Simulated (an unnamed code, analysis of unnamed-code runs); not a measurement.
# A defect in a sheet: Cl_F-Lu_Pb in monolayer PbF4

Question: what does Cl_F-Lu_Pb cost in monolayer PbF4, which spin state does it take, and where do its states lie against the vacuum level? Model: a cell of 45 host atoms with 1 F and 1 Pb taken out and 1 Cl and 1 Lu put in, with vacuum above and below.

Program: the unnamed code. Level of theory: plane-wave PAW DFT, PBEsol and LDA; supercells relaxed in a periodic cell with vacuum, the primitive cell and the final single points with the Coulomb interaction cut along the normal. Results are calculated unless marked as measured.

## Step 1: The starting structure

The cell holds 45 atoms: 8 Pb, 35 F, 1 Lu and 1 Cl. Cell: a = 13.002 Å, b = 13.002 Å, c = 35.000 Å, α = 90.0°, β = 90.0°, γ = 90.0°. It derives from PbF4 (PbF4 monolayer (from I4/mmm)), repeated 3×3×1. Vacuum lies along c. Nearest the centre at fractional (0.667, 0.667, 0.528): Cl43 at 0.98 Å, Lu41 at 0.98 Å, F44 at 2.38 Å, F45 at 2.38 Å, F29 at 2.38 Å, F40 at 2.38 Å, F42 at 2.94 Å, F13 at 4.44 Å.

Structure file:

```xyz
45
Lattice="13.0025 0.0000 0.0000 0.0000 13.0025 0.0000 0.0000 0.0000 35.0000" Properties=species:S:1:pos:R:3
Pb    0.0000    0.0000   17.5000
F     0.0000    0.0000   15.5396
F     0.0000    0.0000   19.4604
F     2.1671    0.0000   17.5000
F     0.0000    2.1671   17.5000
Pb    0.0000    4.3342   17.5000
F     0.0000    4.3342   15.5396
F     0.0000    4.3342   19.4604
F     2.1671    4.3342   17.5000
F     0.0000    6.5012   17.5000
Pb    0.0000    8.6683   17.5000
F     0.0000    8.6683   15.5396
F     0.0000    8.6683   19.4604
F     2.1671    8.6683   17.5000
F     0.0000   10.8354   17.5000
Pb    4.3342    0.0000   17.5000
F     4.3342    0.0000   15.5396
F     4.3342    0.0000   19.4604
F     6.5012    0.0000   17.5000
F     4.3342    2.1671   17.5000
Pb    4.3342    4.3342   17.5000
F     4.3342    4.3342   15.5396
F     4.3342    4.3342   19.4604
F     6.5012    4.3342   17.5000
F     4.3342    6.5012   17.5000
Pb    4.3342    8.6683   17.5000
F     4.3342    8.6683   15.5396
F     4.3342    8.6683   19.4604
F     6.5012    8.6683   17.5000
F     4.3342   10.8354   17.5000
Pb    8.6683    0.0000   17.5000
F     8.6683    0.0000   15.5396
F     8.6683    0.0000   19.4604
F    10.8354    0.0000   17.5000
F     8.6683    2.1671   17.5000
Pb    8.6683    4.3342   17.5000
F     8.6683    4.3342   15.5396
F     8.6683    4.3342   19.4604
F    10.8354    4.3342   17.5000
F     8.6683    6.5012   17.5000
Lu    8.6683    8.6683   17.5000
F     8.6683    8.6683   15.5396
Cl    8.6683    8.6683   19.4604
F    10.8354    8.6683   17.5000
F     8.6683   10.8354   17.5000
```

The cell's shortest repeat is 13.0 Å.

## Step 2: The perfect sheet

One layer is cut from the bulk crystal and relaxed, atoms and in-plane cell, with the Coulomb interaction cut along the normal so that the layer doesn't feel its images.

cell/input.yaml reads:

```yaml
crystal:
  lattice:
    - [4.247, 0.0, 0.0]
    - [0.0, 4.247, 0.0]
    - [0.0, 0.0, 27.9347]
  atoms:
    - { symbol: Pb, position: [0.0, 0.0, 0.5] }
    - { symbol: F, position: [0.0, 0.0, 0.4295733] }
    - { symbol: F, position: [0.0, 0.0, 0.5704267] }
    - { symbol: F, position: [0.5, 0.0, 0.5] }
    - { symbol: F, position: [0.0, 0.5, 0.5] }
  periodic: [true, true, false]
basis:
  ecutwfc: 420
  xc_grid: 2
hamiltonian:
  xc: pbesol
  pseudopotentials: { kind: paw, paw: { folder: soft_1 }, xc_functional: pbe }
kpoints:
  mp_grid: { grid: [8, 8, 1] }
scf:
  occupations: { method: fermi_dirac, width: 0.02 }
  max_iter: 60
relax:
  f_tol: 0.005
  max_steps: 60
  cell: {}
output:
  forces: true
checkpoint:
  write: "../cell.run"
  compress: false
  write_wavefunctions: false
  write_every: 100000
```

Launch:

```bash
$ dft run input.yaml --threads 32 --pin off --max-ram 84787MiB --backend cuda --events-out ev --progress --plain --runs-dir out --max-vram 78GiB
```

Numbers of over 12 decimals in the logs are rounded to 6 here.

Log:

```text
Warning: crystal.periodic: the lattice vector that does not repeat stood 0.000° off the slab's normal, 27.935 Å along it as the deck builds it. The run solves the slab on a vector along the normal, 31 [...]
crystal.periodic: the lattice vector that does not repeat stood 0.000° off the slab's normal, 27.935 Å along it as the deck builds it. The run solves the slab on a vector along the normal, 31.669 Å lo [...]
Engine: dft, aarch64-unknown-linux-gnu
[...]
Pseudopotential: Pb, paw, valence charge 14, recommended cutoff 420 eV (normal), soft_1/Pb.paw
Pseudopotential: F, paw, valence charge 7, recommended cutoff 420 eV (normal), soft_1/F.paw
Functional definition: PBEsol
[...]
Crystal: 5 atoms, lattice volume = 571.221 Å³
Basis set: ecut = 420 eV, 11105 PW (Γ), exchange–correlation on 60×60×432 points (8 copies of the dense FFT grid, shifted against one another)
Bands: 26, of which v1, the nominal top of the filled ones, is band 21 counted from 1 (20 counted from 0)
[...]
Space group: P4/mmm (ITA 123), of the structure as read, at distance tolerance 8.3e-5 Å
k-points: 15 of 64
[...]
basis re-selected at this cell: Δ(F+E_penalty+E_count) = -5.883e-4 eV, ΔP = +0.003 N/m vs the last step (what re-selecting the basis moved, of the pressure what is left beyond the Pulay correction tha [...]
SCF converged after 9 iterations
[...]
Free energy (F): -14956.808736 eV
[...]
Fermi energy:    -9.095971 eV
--- Per-component energies (eV) ---
[...]
--- Forces (eV/Å), atoms counted from 1 ---
[...]
--- 2D stress c σ (N/m, compression-positive) ---
[...]
P = ½ c Tr σ = 0.0167 N/m
--- Band table (eV; the first three rows and the last of 15) ---
[...]
--- Relaxed structure (6 steps of the walk, 6 accepted, 2 SCFs on fresh bases) ---
[...]
```

The job ended after 4.9 s (1 × NVIDIA GB200 with 32 threads of Arm Neoverse V2, shared host; peak memory 1.1 GiB).

The in-plane vectors went from 4.247 and 4.247 Å, as in the bulk, to 4.334 and 4.334 Å; the layer is 3.92 Å thick between its outer atoms.

## Step 3: Does the sheet stay flat and symmetric?

The defect-free supercell is relaxed from atoms displaced by 0.08 Å at random. A buckling or a charge-density wave of the sheet itself would otherwise be counted to the defect.

pristine.relax/input.yaml reads:

```yaml
crystal:
  lattice:
    - [13.0024824426, 0.0, 0.0]
    - [0.0, 13.0024824426, 0.0]
    - [0.0, 0.0, 16.0]
  atoms:
    - { symbol: Pb, position: [0.0, 0.0, 0.5] }
    - { symbol: F, position: [0.0, 0.0, 0.3774734182] }
    - { symbol: F, position: [0.0, 0.0, 0.6225265818] }
    - { symbol: F, position: [0.1666666667, 0.0, 0.5] }
[... 35 atom lines left out ...]
    - { symbol: F, position: [0.6666666667, 0.5, 0.5] }
    - { symbol: Pb, position: [0.6666666667, 0.6666666667, 0.5] }
    - { symbol: F, position: [0.6666666667, 0.6666666667, 0.3774734182] }
    - { symbol: F, position: [0.6666666667, 0.6666666667, 0.6225265818] }
    - { symbol: F, position: [0.8333333333, 0.6666666667, 0.5] }
    - { symbol: F, position: [0.6666666667, 0.8333333333, 0.5] }
basis:
  ecutwfc: 420
  xc_grid: 2
hamiltonian:
  xc: pbesol
  pseudopotentials: { kind: paw, paw: { folder: soft_1 }, xc_functional: pbe }
kpoints:
  mp_grid: { grid: [1, 1, 1] }
scf:
  occupations: { method: fermi_dirac, width: 0.01 }
  max_iter: 60
output:
  forces: true
relax:
  f_tol: 0.015
  max_steps: 100
  random_displacement: { amplitude: 0.08, seed: 7864 }
```

Log:

```text
[...]
Crystal: 45 atoms, lattice volume = 2705.033 Å³
Basis set: ecut = 420 eV, 52893 PW (Γ), exchange–correlation on 180×180×216 points (8 copies of the dense FFT grid, shifted against one another)
Bands: 234, of which v1, the nominal top of the filled ones, is band 189 counted from 1 (188 counted from 0)
[...]
k-points: 1
[...]
SCF iter   2: F=—  HF=-134611.149545 eV  |F-HF|=—  |Δ(HF+E_count)|=   2.48e-1  Δρ=4.54e-3  dr2=1.44e-1  ethr=2.27e-4  ⟨swp⟩=3.0  Hψ=376  notcnv=0  defer=36
[...]
SCF iter   7: F=-134611.125854 eV  HF=-134611.125867 eV  |F-HF|=1.34e-5  |Δ(HF+E_count)|=   2.51e-5  Δρ=3.33e-5  dr2=1.90e-5  ethr=1.03e-8  ⟨swp⟩=4.0  Hψ=723  notcnv=0
SCF 2 converged in 7 iterations: F = -134611.125854 eV  dr2 = 1.90e-5
[...]
SCF 7 converged in 8 iterations: F = -134611.216525 eV  dr2 = 8.91e-8
relax step   7: F+E_penalty+E_count = -134611.21652480 eV  Δ(F+E_penalty+E_count) = -8.644e-4 eV  max|allowed force component| = 1.167e-2 eV/Å  Δτ_max = 0.0618 Å  (8 SCF iters, accepted)
SCF converged after 8 iterations
[...]
--- Relaxed structure (7 steps of the walk, 7 accepted, 0 SCFs on fresh bases) ---
[...]
```

Wall time 4.2 s (1 × NVIDIA GB200 with 32 threads); peak memory 1.1 GiB; 14 s of CPU time.

At the zone centre alone the symmetric supercell lies within 2 meV an atom of the primitive cell's dense mesh.

It returns to the energy of the symmetric cell, so the symmetric sheet is kept as the host.

## Step 4: Band edges against the vacuum level

With the interaction cut along the normal, the potential far from the sheet is the zero of energy, so band edges and defect states of different cells share one scale, as long as a cell has no dipole along the normal.

host/input.yaml reads:

```yaml
crystal:
  lattice:
    - [4.3341608142, 0.0, 0.0]
    - [0.0, 4.3341608142, 0.0]
    - [0.0, 0.0, 35.0]
  atoms:
    - { symbol: Pb, position: [0.0, 0.0, 0.5] }
    - { symbol: F, position: [0.0, 0.0, 0.4439878483] }
    - { symbol: F, position: [0.0, 0.0, 0.5560121517] }
    - { symbol: F, position: [0.5, 0.0, 0.5] }
    - { symbol: F, position: [0.0, 0.5, 0.5] }
  periodic: [true, true, false]
basis:
  ecutwfc: 420
  xc_grid: 2
hamiltonian:
  xc: pbesol
  pseudopotentials: { kind: paw, paw: { folder: soft_1 }, xc_functional: pbe }
kpoints:
  mp_grid: { grid: [3, 3, 1] }
  band_path: { path: [VBM, CBM], npoints: 1 }
scf:
  occupations: { method: fixed }
  max_iter: 60
output:
  forces: true
  eigenvalues: true
  write_potential: true
  volumetric_format: npy
```

Log:

```text
[...]
Crystal: 5 atoms, lattice volume = 657.473 Å³
Basis set: ecut = 420 eV, 12861 PW (Γ), exchange–correlation on 60×60×480 points (8 copies of the dense FFT grid, shifted against one another)
Bands: 26, of which v1, the nominal top of the filled ones, is band 21 counted from 1 (20 counted from 0)
[...]
k-points: 3 of 9
[...]
SCF iter   8: F=—  HF=-14956.801649 eV  |F-HF|=—  |Δ(HF+E_count)|=   1.30e-4  Δρ=7.52e-6  dr2=2.52e-7  ethr=4.66e-8  ⟨swp⟩=2.7  Hψ=153  notcnv=0  defer=9
SCF iter   9: F=-14956.801649 eV  HF=-14956.801649 eV  |F-HF|=1.28e-8  |Δ(HF+E_count)|=   1.17e-9  Δρ=1.98e-6  dr2=1.64e-8  ethr=2.38e-10  ⟨swp⟩=31.0  Hψ=996  notcnv=0
SCF 1 converged in 9 iterations: F = -14956.801649 eV  dr2 = 1.64e-8
[...]
WARN: The output density's exchange-correlation potential varies sharply where the density is thin. Do not read a vacuum level from v_tot or v_xc, or from such a field of the output density. On a cell [...]
SCF converged after 9 iterations
Free energy (F): -14956.801649 eV
[...]
Fermi energy:    -10.549745 eV
[...]
--- Forces (eV/Å), atoms counted from 1 ---
[...]
--- Band table (eV) ---
[...]
```

Wall time 2.7 s (1 × NVIDIA GB200 with 32 threads); peak memory 1.2 GiB; 6.6 s of CPU time.

No search for the edges ended, so they are those of this mesh alone, and the true gap can be smaller. The valence top lies 10.55 eV and the conduction bottom 7.74 eV below the vacuum level: a gap of 2.81 eV.

## Step 5: Relaxing the neutral defect

Atoms start from random displacements, so no symmetry is imposed. The relaxation runs in a plain periodic cell, 18 Å high against 35 Å with the cut-off, with 14 Å between the perfect sheet and its image; that is cheaper, but a defect with a dipole feels the field of its images there. The electron count is odd, and the moment is held at 1 μB.

q0_M1.relax/input.yaml reads:

```yaml
crystal:
  lattice:
    - [13.00248244, 0.0, 0.0]
    - [0.0, 13.00248244, 0.0]
    - [0.0, 0.0, 18.0]
  atoms:
    - { symbol: Pb, position: [0.0, 0.0, 0.5] }
    - { symbol: F, position: [0.0, 0.0, 0.39108748] }
    - { symbol: F, position: [0.0, 0.0, 0.60891252] }
    - { symbol: F, position: [0.16666667, 0.0, 0.5] }
    - { symbol: F, position: [0.0, 0.16666667, 0.5] }
    - { symbol: Pb, position: [0.0, 0.33333333, 0.5] }
    - { symbol: F, position: [0.0, 0.33333333, 0.39108748] }
    - { symbol: F, position: [0.0, 0.33333333, 0.60891252] }
    - { symbol: F, position: [0.16666667, 0.33333333, 0.5] }
    - { symbol: F, position: [0.0, 0.5, 0.5] }
    - { symbol: Pb, position: [0.0, 0.66666667, 0.5] }
    - { symbol: F, position: [0.0, 0.66666667, 0.39108748] }
    - { symbol: F, position: [0.0, 0.66666667, 0.60891252] }
    - { symbol: F, position: [0.16666667, 0.66666667, 0.5] }
    - { symbol: F, position: [0.0, 0.83333333, 0.5] }
    - { symbol: Pb, position: [0.33333333, 0.0, 0.5] }
    - { symbol: F, position: [0.33333333, 0.0, 0.39108748] }
    - { symbol: F, position: [0.33333333, 0.0, 0.60891252] }
    - { symbol: F, position: [0.5, 0.0, 0.5] }
    - { symbol: F, position: [0.33333333, 0.16666667, 0.5] }
    - { symbol: Pb, position: [0.33333333, 0.33333333, 0.5] }
    - { symbol: F, position: [0.33333333, 0.33333333, 0.39108748] }
    - { symbol: F, position: [0.33333333, 0.33333333, 0.60891252] }
    - { symbol: F, position: [0.5, 0.33333333, 0.5] }
    - { symbol: F, position: [0.33333333, 0.5, 0.5] }
    - { symbol: Pb, position: [0.33333333, 0.66666667, 0.5] }
    - { symbol: F, position: [0.33333333, 0.66666667, 0.39108748] }
    - { symbol: F, position: [0.33333333, 0.66666667, 0.60891252] }
    - { symbol: F, position: [0.5, 0.66666667, 0.5] }
    - { symbol: F, position: [0.33333333, 0.83333333, 0.5] }
    - { symbol: Pb, position: [0.66666667, 0.0, 0.5] }
    - { symbol: F, position: [0.66666667, 0.0, 0.39108748] }
    - { symbol: F, position: [0.66666667, 0.0, 0.60891252] }
    - { symbol: F, position: [0.83333333, 0.0, 0.5] }
    - { symbol: F, position: [0.66666667, 0.16666667, 0.5] }
    - { symbol: Pb, position: [0.66666667, 0.33333333, 0.5] }
    - { symbol: F, position: [0.66666667, 0.33333333, 0.39108748] }
    - { symbol: F, position: [0.66666667, 0.33333333, 0.60891252] }
    - { symbol: F, position: [0.83333333, 0.33333333, 0.5] }
    - { symbol: F, position: [0.66666667, 0.5, 0.5] }
    - { symbol: Lu, position: [0.66666667, 0.66666667, 0.5] }
    - { symbol: F, position: [0.66666667, 0.66666667, 0.39108748] }
    - { symbol: Cl, position: [0.66666667, 0.66666667, 0.60891252] }
    - { symbol: F, position: [0.83333333, 0.66666667, 0.5] }
    - { symbol: F, position: [0.66666667, 0.83333333, 0.5] }
basis:
  ecutwfc: 420
  xc_grid: 2
hamiltonian:
  xc: pbesol
  pseudopotentials: { kind: paw, paw: { folder: soft_1 }, xc_functional: pbe }
kpoints:
  mp_grid: { grid: [1, 1, 1] }
magnetization:
  spin_polarized: true
  initial_magnetization: 1
  spin_locking: { lock_magnetization: hard }
scf:
  occupations: { method: fixed }
  max_iter: 60
output:
  forces: true
relax:
  f_tol: 0.03
  max_steps: 80
  random_displacement: { amplitude: 0.05, seed: 7814 }
```

Log:

```text
[... repeated set-up lines and file paths are left out, and long positions are rounded to six places ...]
[...]
Crystal: 45 atoms, lattice volume = 3043.162 Å³
Basis set: ecut = 420 eV, 59405 PW (Γ), exchange–correlation on 180×180×250 points (8 copies of the dense FFT grid, shifted against one another)
Bands: 240, of which v1, the nominal top of the filled ones, is band 195 counted from 1 (194 counted from 0)
Symmetry: 1 space group operations
k-points: 1
[...]
Starting moments: Σ|m| = 1 μB on 45 of 45 sites
[...]
SCF iter   1: F=—  HF=-137754.150019 eV  |F-HF|=—  |Δ(HF+E_count)|=         —  Δρ=2.83e-2 (↑2.56e-2 ↓2.83e-2)  dr2=7.98e1  dr2_m=7.89e-1  M=1.000 μB ∫|m|=1.106 μB  β_m=0.30  ethr=3.10e-3  ⟨swp⟩=4.0  Hψ=1858  notcnv=0  defer=84
[...]
spin=Collinear: Resta preconditioning applied to the charge; magnetization (m = ρ↑ − ρ↓) channel mixes plain (no charge-response kernel on spin).
SCF iter   2: F=—  HF=-137733.368199 eV  |F-HF|=—  |Δ(HF+E_count)|=    2.08e1  Δρ=1.35e-2 (↑1.16e-2 ↓1.35e-2)  dr2=1.04e1  dr2_m=4.44e-1  M=1.000 μB ∫|m|=1.144 μB  β_m=0.34  ethr=3.10e-3  ⟨swp⟩=3.5  Hψ=1040  notcnv=0  defer=85
[...]
SCF iter  13: F=-137730.540723 eV  HF=-137730.540723 eV  |F-HF|=3.04e-7  |Δ(HF+E_count)|=   3.04e-7  Δρ=2.44e-6 (↑2.43e-6 ↓2.44e-6)  dr2=3.63e-7  dr2_m=4.35e-8  M=1.000 μB ∫|m|=1.071 μB  ethr=8.05e-11  ⟨swp⟩=4.5  Hψ=1474  notcnv=0
SCF 1 converged in 13 iterations: F = -137730.540723 eV  dr2 = 3.63e-7
[...]
relax step   1: F+E_penalty+E_count = -137730.54072312 eV  Δ(F+E_penalty+E_count) = +0.000e0 eV  max|allowed force component| = 1.311e1 eV/Å  Δτ_max = 0.0000 Å  (13 SCF iters, dr2 threshold 2.25e-5 eV, accepted)
[...]
relax step   4: F+E_penalty+E_count = -137733.78554907 eV  Δ(F+E_penalty+E_count) = -2.666e-1 eV  max|allowed force component| = 1.102e0 eV/Å  Δτ_max = 0.1942 Å  (15 SCF iters, dr2 threshold 1.00e-4 eV, accepted)
relax step   7: F+E_penalty+E_count = -137733.96387281 eV  Δ(F+E_penalty+E_count) = -3.343e-2 eV  max|allowed force component| = 1.819e-1 eV/Å  Δτ_max = 0.1959 Å  (11 SCF iters, dr2 threshold 2.21e-5 eV, accepted)
relax step  10: F+E_penalty+E_count = -137733.98967305 eV  Δ(F+E_penalty+E_count) = -6.805e-3 eV  max|allowed force component| = 9.239e-2 eV/Å  Δτ_max = 0.0676 Å  (8 SCF iters, dr2 threshold 1.12e-5 eV, accepted)
relax step  13: F+E_penalty+E_count = -137733.99590987 eV  Δ(F+E_penalty+E_count) = -2.740e-3 eV  max|allowed force component| = 7.002e-2 eV/Å  Δτ_max = 0.1171 Å  (12 SCF iters, accepted)
[...]
relax step  16: F+E_penalty+E_count = -137734.00480917 eV  Δ(F+E_penalty+E_count) = -1.893e-3 eV  max|allowed force component| = 2.059e-2 eV/Å  Δτ_max = 0.0296 Å  (7 SCF iters, dr2 threshold 2.55e-6 eV, accepted)
[...]
SCF converged after 4 iterations
[...]
[... 2 atoms left out ...]
  atom  33  F     -0.00164338     0.00239782    -0.00813460
  [... 4 atoms left out ...]
  atom  38  F     -0.00323860    -0.00234502     0.00082630
  [... 1 atom left out ...]
  atom  40  F     -0.00661878     0.00142721     0.00467939
  atom  41  Lu     0.01121739     0.00962539     0.02067875
  atom  42  F     -0.00442026     0.00083670    -0.01879282
  atom  43  Cl    -0.00022022    -0.00112058     0.00406364
  atom  44  F      0.00765456     0.00278946    -0.00583500
  atom  45  F     -0.00036385    -0.00668355     0.00214116
  max |Σ_I F_I| component: 4.50e-5 eV/Å
--- Relaxed structure (17 steps of the walk, 17 accepted, 0 SCFs on fresh bases) ---
  F+E_penalty+E_count = -137734.00480925 eV   max|allowed force component| = 2.068e-2 eV/Å
  atoms:
    - { symbol: Pb, position: [0.001594, 0.000522, 0.496661] }
    - { symbol: F, position: [0.022412, -0.015473, 0.389433] }
    [... 10 atoms left out ...]
    - { symbol: F, position: [-0.008766, 0.666451, 0.616531] }
    [... 15 atoms left out ...]
    - { symbol: F, position: [0.504346, 0.666934, 0.512001] }
    [... 3 atoms left out ...]
    - { symbol: F, position: [0.681400, -0.001351, 0.599988] }
    [... 4 atoms left out ...]
    - { symbol: F, position: [0.679151, 0.335237, 0.599541] }
    [... 1 atom left out ...]
    - { symbol: F, position: [0.670955, 0.501551, 0.491769] }
    - { symbol: Lu, position: [0.669215, 0.666748, 0.479903] }
    - { symbol: F, position: [0.654576, 0.666954, 0.373329] }
    - { symbol: Cl, position: [0.601865, 0.666495, 0.627171] }
    - { symbol: F, position: [0.830726, 0.666645, 0.501997] }
    - { symbol: F, position: [0.670867, 0.831961, 0.492365] }
```

Elapsed: 20 s, on 1 × NVIDIA GB200 with 32 threads; peak memory 1.5 GiB.

In the next tables energies count from the displaced start, and moves from the positions in the input.

Step by step:

| step | energy less that of the first step (eV) | largest force component (eV/Å) |
| --- | --- | --- |
| 1 | 0.0000 | 13.1106 |
| 2 | -2.6191 | 2.9216 |
| 3 | -2.9782 | 2.0273 |
| 4 | -3.2448 | 1.1020 |
| 5 | -3.3434 | 0.6843 |
| 6 | -3.3897 | 0.3188 |
| 7 | -3.4231 | 0.1819 |
| 8 | -3.4409 | 0.1351 |
| 9 | -3.4421 | 0.1425 |
| 10 | -3.4489 | 0.0924 |
| 11 | -3.4509 | 0.0337 |
| 12 | -3.4524 | 0.0147 |
| 13 | -3.4552 | 0.0700 |
| 14 | -3.4576 | 0.0494 |
| 15 | -3.4622 | 0.0716 |
| 16 | -3.4641 | 0.0206 |
| 17 | -3.4641 | 0.0207 |

The atoms that moved most (Å, from the sites as typed, ahead of the random displacement, the mean shift of all atoms taken out):

| atom | dx | dy | dz | length |
| --- | --- | --- | --- | --- |
| Cl43 | -0.838 | -0.004 | 0.323 | 0.898 |
| Lu41 | 0.037 | -0.001 | -0.367 | 0.369 |
| F34 | 0.041 | 0.022 | -0.361 | 0.364 |
| F2 | 0.296 | -0.203 | -0.035 | 0.360 |
| F42 | -0.153 | 0.002 | -0.325 | 0.359 |
| F39 | 0.041 | -0.021 | -0.342 | 0.345 |
| F7 | 0.274 | 0.198 | -0.045 | 0.341 |
| F30 | 0.031 | 0.000 | 0.335 | 0.337 |

Neighbours of the ideal centre at the end:

| atom | distance (Å) |
| --- | --- |
| Lu41 | 1.346 |
| Cl43 | 1.554 |
| F29 | 2.246 |
| F44 | 2.334 |
| F45 | 2.425 |
| F40 | 2.428 |
| F42 | 3.268 |
| F13 | 4.365 |
| Pb11 | 4.383 |
| F38 | 4.387 |
| F33 | 4.397 |
| Pb26 | 4.400 |

With the common shift of the atoms taken out, the largest displacement is 0.90 Å, and the sheet with its defect is 0.65 Å thicker than the perfect one.

(Continued in part 2 of 2.)

[Logs are printed without paths, hosts, clocks, repeated set-up lines and the standing remarks that a program may print on its own settings, such as how far it seeks lower states.]

[Hosts, paths, dates, database ids (printed as entryN), source tags and the programs' standing remarks are cut or masked in the printed files.]

[Maps of the electrostatic potential energy from the unnamed code leave out the sawtooth potential of an applied field or a dipole correction, so their vacuum need not be flat.]
